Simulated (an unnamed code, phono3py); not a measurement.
Entries from a set of simulations; values are calculated unless marked as measured.

### BAs (F-43m): thermal conductivity with phono3py

It takes space group F-43m (No. 216, cubic). The conventional cell has a = 4.732 Å, b = 4.732 Å, c = 4.732 Å, α = 90.00°, β = 90.00°, γ = 90.00°. Nearest to B lie 4 As at 2.05 Å. As has 4 B at 2.05 Å nearest. Farther neighbours are not listed.

| Quantity | Value |
| --- | --- |
| method | DFT LDA, scalar-relativistic, plane waves, PAW; PAW set soft_1; phono3py on the unnamed code's force constants (and 1 further level or step) |
| program | unnamed code and phono3py 4.10.0 |
| settings of one run | third order supercell 4×4×4, 4×4×4 supercell, pair cutoff 5.306 Å, dipole term on, q-mesh of the transport sums 23×23×23, isotopes natural, solver RTA, delta function tetrahedron |
| notes | The last step of the mesh series (15 to 21) moves κ at 300 K by -1.1 %, while the coarsest mesh gives 203 % of the densest value. A measured thermal conductivity near room temperature is 1160 W/m/K (arxiv:1910.02152); the calculated 1071 W/m/K differs by -8 %. Part of this agreement may be a cancellation, since four-phonon scattering and the shift of frequencies with temperature are both left out, and a relaxation-time value usually lies below the full solution. |
| κ at 300 K, RTA, natural isotopes, mesh 23×23×23 | 1071 W/m/K |
| κ at 300 K, RTA, pure, mesh 23×23×23 | 1272 W/m/K |

On these constants κ of BAs at 300 K is 1071 W/(m K) in the base run, by relaxation time. On the same constants and mesh the unnamed code's figure, which includes its coherence part, and phono3py's, which doesn't, differ by up to 0.23 %; no usable coherence part from phono3py is at hand on this mesh.

Measured cost of this study's runs, whether or not they are used above (LDA, BAs, 2 atoms in the unit cell, supercell 4×4×4, third-order supercell 4×4×4), on shared hosts:

| program | run | k-mesh | cutoff | dense mesh | hardware | runs | wall time |
| --- | --- | --- | --- | --- | --- | --- | --- |
| phono3py | three-phonon scattering from given force constants | – | – | 23×23×23 | 8 threads of Arm Neoverse V2 | 2 | 5.9 to 6.5 min each |
| phono3py | three-phonon scattering from given force constants (altered settings) | – | – | 5×5×5 | 8 threads of Arm Neoverse V2 | 1 | 0.93 s |
| phono3py | three-phonon scattering from given force constants (altered settings) | – | – | 7×7×7 | 8 threads of Arm Neoverse V2 | 1 | 1.3 s |
| phono3py | three-phonon scattering from given force constants (altered settings) | – | – | 11×11×11 | 8 threads of Arm Neoverse V2 | 1 | 5.5 s |
| phono3py | three-phonon scattering from given force constants | – | – | 15×15×15 | 8 threads of Arm Neoverse V2 | 1 | 30 s |
| phono3py | three-phonon scattering from given force constants | – | – | 21×21×21 | 8 threads of Arm Neoverse V2 | 1 | 3.5 min |
| phono3py | three-phonon scattering from given force constants | – | – | 27×27×27 | 8 threads of Arm Neoverse V2 | 1 | 0.94 s |
| phono3py | three-phonon scattering from given force constants (altered settings) | – | – | – | 8 threads of Arm Neoverse V2 | 1 | 5.4 s |
| unnamed code | finite-displacement phonons and thermal conductivity | 12×12×12 | 420 eV | 23×23×23 | 1 × NVIDIA GB200 (shared by up to 2 runs) with 18 threads of Arm Neoverse V2 | 1 | 24 min |

Each time is that of one step. Some steps read the files of earlier runs, which need not all be listed here.

[Hosts, paths, dates, database ids (printed as entryN), source tags and the programs' standing remarks are cut or masked in the printed files.]

[A step with changed settings may run another functional than the one named; its input shows which.]
